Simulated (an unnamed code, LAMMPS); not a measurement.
**What do other settings change for glassy CaAl2SiO6 (110 atoms)?**

Density of this cell: 2.95 g/cm³. The cell holds 110 atoms: 22 Al, 11 Ca, 66 O and 11 Si. Its edges and angles: a = 11.054 Å, b = 11.054 Å, c = 11.054 Å, α = 90.0°, β = 90.0°, γ = 90.0°. 110 atoms (22 Al, 11 Ca, 66 O, 11 Si) placed at random at 2.9 g/cm³, melted at 4500 K for 20 ps at fixed volume with the Morse and Coulomb pair potential with partial charges (Pedone, Malavasi, Menziani, Cormack and Segre, J. Phys. Chem. B 110, 11780 (2006)). Quenched from 4500 K to 300 K at 10 K/ps and fixed volume, held 20 ps at zero pressure.

Geometry: as built.

Reference run: Kohn-Sham DFT, PBE, PAW (set soft_2), plane waves (unnamed code), cutoff 420 eV, Γ point, fixed occupations.

- r.m.s. force component: 1.046 eV/Å
- pressure: 9.131 GPa
- gap (highest filled to lowest empty level): 3.226 eV
- SCF cycles: 9
- time: 12 s on 8 threads of Intel Xeon Platinum 8375C at 2.90GHz (Ice Lake), shared host

Variants, in no order:
A. functional PBEsol
B. JTH PAW set (1380 eV)
C. support functions medium
D. hamiltonian.dispersion = "d3bj"

Q: Order the variants from the smallest to the largest r.m.s. change of the forces.

C, D, A, B.

| variant | Δ force, r.m.s. (meV/Å) | share of r.m.s. force (%) |
| --- | --- | --- |
| C. support functions medium | 0.782 | 0.0748 |
| D. hamiltonian.dispersion = "d3bj" | 6.29 | 0.602 |
| A. functional PBEsol | 40.1 | 3.83 |
| B. JTH PAW set (1380 eV) | 95.9 | 9.17 |

[Hosts, paths, dates, database ids (printed as entryN), source tags and the programs' standing remarks are cut or masked in the printed files.]
